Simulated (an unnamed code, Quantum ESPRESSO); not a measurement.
# ZrO2 (P4_2/nmc): third-order response, part 3 of 4

Aim: Raman and infrared lines of ZrO2 (P4_2/nmc).

Quantum ESPRESSO 8.0 development, patched; DFT LDA, scalar-relativistic, plane waves, PseudoDojo norm-conserving pseudopotentials.

So far. Step 5 (Zone-centre response): The acoustic modes at Γ come out as far as 3.0 cm⁻¹ from zero, where they should vanish, a small numerical error; the Born charges miss their sum rule by 3.0e-4 e, which is good. Step 6 (Modes with the sum rule): The rule moves no optical mode by more than 0.1 cm⁻¹. The relaxed cell has a = 3.556, c = 5.108 Å (conventional setting).

## 8. Sum rules set otherwise: a sum rule for molecules or wires on a crystal

This rule also removes rotations, which suits molecules and not a crystal; it is tried to see the harm.

The input, dynmat.in:

```
&input
   fildyn = 'g.dyn'
   asr = 'zero-dim'
   fileig = 'dynmat.eig'
   lperm = .true.
/
```

Launch:

```bash
dynmat.x -in dynmat.in > dynmat.out
```

Output:

```text
[banner, memory and clock lines left out]
Program DYNMAT v.8.0dev

     Reading Dynamical Matrix from file g.dyn
     ...Force constants read
     ...epsilon and Z* read
     ...Raman cross sections read
     Warning: this looks like a crystal, not a molecule in a box: use asr = 'crystal'
     Acoustic Sum Rule: || Z*(ASR) - Z*(orig)|| =    1.200604E+00
     Acoustic Sum Rule: ||dyn(ASR) - dyn(orig)||=    6.727263E-01
     Message from routine dynmat:
     WARNING: the charges keep any dipole. Ignore the strengths of the modes set to zero; with q typed a rigid rotation may get a frequency
     A direction for q was not specified:TO-LO splitting will be absent

     Polarizability (A^3 units)
     multiply by 0.396543 for Clausius-Mossotti correction (not under assume_isolated = 'mt')
        24.339848    0.000000    0.000000
         0.000000   24.339848    0.000000
         0.000000    0.000000   21.716691

     IR activities are in (D/A)^2/amu units
     Raman activities are in A^4/amu units
     multiply Raman by 0.024726 for Clausius-Mossotti correction (not under assume_isolated = 'mt')

# mode   [cm-1]    [THz]      IR          Raman   depol.fact
    1     -0.00   -0.0000   11.7846        24.3693    0.2658
    2     -0.00   -0.0000    2.2672         3.0972    0.7145
    3     -0.00   -0.0000    0.0464         0.3546    0.7469
    4      0.00    0.0000    0.1303         0.4077    0.6604
    5      0.00    0.0000    0.0508         0.1326    0.4834
    6      0.00    0.0000    5.5625         7.6614    0.4544
    7    162.18    4.8619    5.3160         1.4441    0.7195
    8    171.85    5.1519   23.1709         8.2133    0.2643
    9    279.76    8.3869    0.0529        30.7185    0.2686
   10    295.39    8.8557   24.8321        24.8136    0.3094
   11    334.58   10.0303   50.4213         0.0000    0.3247
   12    380.61   11.4105   25.9714        20.6195    0.4358
   13    442.29   13.2597   27.8103         7.3307    0.7196
   14    465.48   13.9546    2.8164        15.8079    0.7456
   15    604.21   18.1137    0.2910        65.6667    0.7363
   16    608.45   18.2409    0.5596        23.9312    0.7488
   17    650.63   19.5055    0.3912        46.9082    0.7492
   18    663.38   19.8877    0.0000         0.0000    0.7500

Electronic dielectric permittivity tensor (relative, adimensional)
         5.735501    0.000000    0.000000
         0.000000    5.735501    0.000000
         0.000000    0.000000    5.225146

 ... with zone-center polar mode contributions
        38.240388    4.765446    0.089188
         4.765446   26.382123   -0.055882
         0.089188   -0.055882   20.099865

[end of the log left out, with the tail of the file of modes that dynmat.x writes under the same name]
```

The run ended normally, but on settings that are not sound.

The fault: a sum rule for molecules or wires on a crystal; 3 optical modes are projected out to zero frequency, as if they were rotations, and the static dielectric tensor is spoilt.

For a crystal the rule has to be 'simple' or 'crystal'.

Zone-centre frequencies as printed; negative means imaginary. Modes:

| mode | frequency (cm⁻¹) |
| --- | --- |
| 1 | 0 |
| 2 | 0 |
| 3 | 0 |
| 4 | 0 |
| 5 | 0 |
| 6 | 0 |
| 7 | 162.2 |
| 8 | 171.8 |
| 9 | 279.8 |
| 10 | 295.4 |
| 11 | 334.6 |
| 12 | 380.6 |
| 13 | 442.3 |
| 14 | 465.5 |
| 15 | 604.2 |
| 16 | 608.5 |
| 17 | 650.6 |
| 18 | 663.4 |

## 9. The LO-TO splitting (1 0 0)

A longitudinal polar mode sets up a macroscopic field that stiffens it; the term hangs on the direction from which q goes to zero.

The input, dynmat.in:

```
&input
   fildyn = 'g.dyn'
   asr = 'crystal'
   fileig = 'dynmat.eig'
   q(1) = 1.0
   q(2) = 0.0
   q(3) = 0.0
/
```

Launch:

```bash
dynmat.x -in dynmat.in > dynmat.out
```

Output:

```text
[banner, memory and clock lines left out]
Program DYNMAT v.8.0dev

     Reading Dynamical Matrix from file g.dyn
     ...Force constants read
     ...epsilon and Z* read
     ...Raman cross sections read
     Acoustic Sum Rule: || Z*(ASR) - Z*(orig)|| =    1.886757E-04
     Acoustic Sum Rule: ||dyn(ASR) - dyn(orig)||=    6.537834E-05

     Polarizability (A^3 units)
     multiply by 0.396543 for Clausius-Mossotti correction (not under assume_isolated = 'mt')
        24.339848    0.000000    0.000000
         0.000000   24.339848    0.000000
         0.000000    0.000000   21.716691

     IR activities are in (D/A)^2/amu units
     Raman activities are in A^4/amu units
     multiply Raman by 0.024726 for Clausius-Mossotti correction (not under assume_isolated = 'mt')

# mode   [cm-1]    [THz]      IR          Raman   depol.fact
    1     -0.00   -0.0000    0.0000         0.0000    0.7171
    2      0.00    0.0000    0.0000         0.0000    0.7499
    3      0.00    0.0000    0.0000         0.0000    0.3251
    4    143.74    4.3091    0.0000         1.2544    0.7500
    5    143.74    4.3091    0.0000         1.2544    0.7500
    6    146.35    4.3875   24.0180         0.0000    0.6212
    7    261.46    7.8383    2.2242         0.0000    0.2653
    8    266.05    7.9759    0.0000        99.5896    0.2538
    9    323.26    9.6910    0.0000        19.2778    0.7500
   10    334.58   10.0303   50.4213         0.0000    0.3231
   11    441.84   13.2461   42.8759         0.0000    0.7410
   12    463.67   13.9004    0.0000        19.6845    0.7500
   13    463.67   13.9004    0.0000        19.6845    0.7500
   14    600.01   17.9879    0.0000        24.6288    0.7500
   15    649.24   19.4636    0.0000        48.0513    0.7500
   16    649.24   19.4636    0.0000        48.0513    0.7500
   17    663.38   19.8877    0.0000         0.0000    0.5488
   18    730.35   21.8954   64.6697         0.0000    0.7491

[end of the log left out, with the tail of the file of modes that dynmat.x writes under the same name]
```

Numbers from this step:

```yaml
highest_mode_moved_by_the_lo_to_term: 730.4 cm⁻¹
```

Zone-centre frequencies as printed; negative means imaginary. Modes:

| mode | frequency (cm⁻¹) |
| --- | --- |
| 1 | 0 |
| 2 | 0 |
| 3 | 0 |
| 4 | 143.7 |
| 5 | 143.7 |
| 6 | 146.3 |
| 7 | 261.5 |
| 8 | 266.1 |
| 9 | 323.3 |
| 10 | 334.6 |
| 11 | 441.8 |
| 12 | 463.7 |
| 13 | 463.7 |
| 14 | 600 |
| 15 | 649.2 |
| 16 | 649.2 |
| 17 | 663.4 |
| 18 | 730.4 |

The field moves 2 modes; the highest of them now lies at 730 cm⁻¹, where the highest that moved away lay at 442.

## 10. The LO-TO splitting (0 0 1)

The input, dynmat.in:

```
&input
   fildyn = 'g.dyn'
   asr = 'crystal'
   fileig = 'dynmat.eig'
   q(1) = 0.0
   q(2) = 0.0
   q(3) = 1.0
/
```

Launch:

```bash
dynmat.x -in dynmat.in > dynmat.out
```

Output:

```text
[banner, memory and clock lines left out]
Program DYNMAT v.8.0dev

     Reading Dynamical Matrix from file g.dyn
     ...Force constants read
     ...epsilon and Z* read
     ...Raman cross sections read
     Acoustic Sum Rule: || Z*(ASR) - Z*(orig)|| =    1.886757E-04
     Acoustic Sum Rule: ||dyn(ASR) - dyn(orig)||=    6.537834E-05

     Polarizability (A^3 units)
     multiply by 0.396543 for Clausius-Mossotti correction (not under assume_isolated = 'mt')
        24.339848    0.000000    0.000000
         0.000000   24.339848    0.000000
         0.000000    0.000000   21.716691

     IR activities are in (D/A)^2/amu units
     Raman activities are in A^4/amu units
     multiply Raman by 0.024726 for Clausius-Mossotti correction (not under assume_isolated = 'mt')

# mode   [cm-1]    [THz]      IR          Raman   depol.fact
    1     -0.00   -0.0000    0.0000         0.0000    0.3388
    2      0.00    0.0000    0.0000         0.0000    0.3952
    3      0.00    0.0000    0.0000         0.0000    0.7471
    4    143.74    4.3091    0.0000         1.2544    0.7500
    5    143.74    4.3091    0.0000         1.2544    0.7500
    6    146.35    4.3875   24.0180         0.0000    0.7110
    7    146.35    4.3875   24.0180         0.0000    0.7500
    8    266.05    7.9759    0.0000        99.5896    0.2538
    9    323.26    9.6910    0.0000        19.2778    0.7500
   10    441.84   13.2461   42.8759         0.0000    0.7497
   11    441.84   13.2461   42.8759         0.0000    0.7317
   12    463.67   13.9004    0.0000        19.6845    0.7500
   13    463.67   13.9004    0.0000        19.6845    0.7500
   14    600.01   17.9879    0.0000        24.6288    0.7500
   15    649.24   19.4636    0.0000        48.0513    0.7500
   16    649.24   19.4636    0.0000        48.0513    0.7500
   17    656.19   19.6721   50.4213         0.0000    0.5103
   18    663.38   19.8877    0.0000         0.0000    0.5514

[end of the log left out, with the tail of the file of modes that dynmat.x writes under the same name]
```

Numbers from this step:

| Property | Result |
| --- | --- |
| highest mode moved by the LO-TO term | 656.2 cm⁻¹ |

Zone-centre frequencies as printed; negative means imaginary. Modes:

| mode | frequency (cm⁻¹) |
| --- | --- |
| 1 | 0 |
| 2 | 0 |
| 3 | 0 |
| 4 | 143.7 |
| 5 | 143.7 |
| 6 | 146.3 |
| 7 | 146.3 |
| 8 | 266.1 |
| 9 | 323.3 |
| 10 | 441.8 |
| 11 | 441.8 |
| 12 | 463.7 |
| 13 | 463.7 |
| 14 | 600 |
| 15 | 649.2 |
| 16 | 649.2 |
| 17 | 656.2 |
| 18 | 663.4 |

The field moves one mode, from 335 to 656 cm⁻¹; the others stay.

## 11. Modes along a direction of q (1 1 1)

The input, dynmat.in:

```
&input
   fildyn = 'g.dyn'
   asr = 'crystal'
   fileig = 'dynmat.eig'
   q(1) = 1.0
   q(2) = 1.0
   q(3) = 1.0
/
```

Launch:

```bash
dynmat.x -in dynmat.in > dynmat.out
```

Output:

```text
[banners, grids, parts of the stress and lines that vanish by symmetry left out]
[banner, memory and clock lines left out]
Program DYNMAT v.8.0dev

     Reading Dynamical Matrix from file g.dyn
     ...Force constants read
     ...epsilon and Z* read
     ...Raman cross sections read
     Acoustic Sum Rule: || Z*(ASR) - Z*(orig)|| =    1.886757E-04
     Acoustic Sum Rule: ||dyn(ASR) - dyn(orig)||=    6.537834E-05

     Polarizability (A^3 units)
     multiply by 0.396543 for Clausius-Mossotti correction (not under assume_isolated = 'mt')
        24.339848    0.000000    0.000000
         0.000000   24.339848    0.000000
         0.000000    0.000000   21.716691

     IR activities are in (D/A)^2/amu units
     Raman activities are in A^4/amu units
     multiply Raman by 0.024726 for Clausius-Mossotti correction (not under assume_isolated = 'mt')

# mode   [cm-1]    [THz]      IR          Raman   depol.fact
    1     -0.00   -0.0000    0.0000         0.0000    0.6761
    2      0.00    0.0000    0.0000         0.0000    0.2720
[...]
17    663.38   19.8877    0.0000         0.0000    0.7496
   18    710.05   21.2867   61.1717         0.0000    0.7011

[end of the log left out, with the tail of the file of modes that dynmat.x writes under the same name]
```

Numbers from this step:

```yaml
highest_mode_moved_by_the_lo_to_term: 710.0 cm⁻¹
```

Zone-centre frequencies as printed; negative means imaginary. Modes:

| mode | frequency (cm⁻¹) |
| --- | --- |
| 1 | 0 |
| 2 | 0 |
| 3 | 0 |
| 4 | 143.7 |
| 5 | 143.7 |
| 6 | 146.3 |
| 7 | 217.2 |
| 8 | 266.1 |
| 9 | 323.3 |
| 10 | 376.2 |
| 11 | 441.8 |
| 12 | 463.7 |
| 13 | 463.7 |
| 14 | 600 |
| 15 | 649.2 |
| 16 | 649.2 |
| 17 | 663.4 |
| 18 | 710 |

The field moves 3 modes; the highest of them now lies at 710 cm⁻¹, where the highest that moved away lay at 442.

(Continued in part 4 of 4.)

[Host names and launcher messages were left out of these logs when they were recorded.]

[Logs are printed without paths, hosts, clocks, repeated set-up lines and the standing remarks that a program may print on its own settings, such as how far it seeks lower states.]

[Hosts, paths, dates, database ids (printed as entryN), source tags and the programs' standing remarks are cut or masked in the printed files.]
